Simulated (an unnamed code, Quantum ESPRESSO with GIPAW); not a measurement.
# BaTiO3: working out the 17O quadrupolar coupling

A plane-wave PAW calculation (PBE, the unnamed code) gives this electric field gradient, in 10²¹ V/m² and Cartesian axes, at one O site of BaTiO3 (atom 3; bound to Ti2Ba4; site symmetry 4/mmm):

```
     -1.2594        0.0000        0.0000
      0.0000       -1.2594        0.0000
      0.0000        0.0000        2.5188
```

17O has spin 5/2, Q = -0.02558 barn and |γ|/2π = 5.7742 MHz/T. The cell is the Pm-3m form of a database entry, static and at 0 K, with no spin-orbit coupling beside its heavy atoms. 

**Task.** Find C_Q, η_Q and ν_Q, and the shift and width of the central transition under fast MAS at 16.4 T and 18.8 T.

1. The tensor is symmetric and traceless. Its eigenvalues, ordered by size, are V_xx = -1.2594, V_yy = -1.2594 and V_zz = 2.5188.

2. η_Q = (V_xx − V_yy)/V_zz = 0.000.

3. C_Q = eQV_zz/h. One unit of 10²¹ V/m² with one barn gives 24.18 MHz, so C_Q = 24.18 × −0.02558 × 2.5188 = -1.558 MHz. A spectrum shows its size, not its sign.

4. ν_Q = 3C_Q/[2I(2I−1)] = 0.234 MHz in size, and P_Q = |C_Q|√(1 + η²/3) = 1.558 MHz.

5. The resonances lie at ν0 = 94.70 and 108.56 MHz, so ν_Q/ν0 is 0.002 at most and second order holds. The centre of gravity moves by δ_Q = −(3/40)(P_Q/ν0)² F × 10⁶ ppm, with F = [I(I+1) − 3/4]/[I²(2I−1)²] = 0.08: -1.62 ppm at 16.4 T and -1.24 ppm at 18.8 T.

6. Summing the second-order term over orientations gives a full width of 3.48 ppm (0.33 kHz) and 2.65 ppm (0.29 kHz). In ppm both fall as 1/B²: (16.4/18.8)² = 0.761. The spinning rate must pass the static width for this shape to show cleanly.

Run time: 1.4 s on 4 threads of AMD EPYC 9R45 (Zen 5), shared host (unnamed code, SCF and fields at the nuclei, PBE, BaTiO3, 5 atoms, k-mesh 4×4×4, cutoff 420 eV).

[Banner, clock, file and message-heading lines were taken out of the pw.x and gipaw.x logs.]

[Logs are printed without paths, hosts, clocks, repeated set-up lines and the standing remarks that a program may print on its own settings, such as how far it seeks lower states.]

[Hosts, paths, dates, database ids (printed as entryN), source tags and the programs' standing remarks are cut or masked in the printed files.]

[This study's Quantum ESPRESSO runs used a patched development version (8.0dev).]
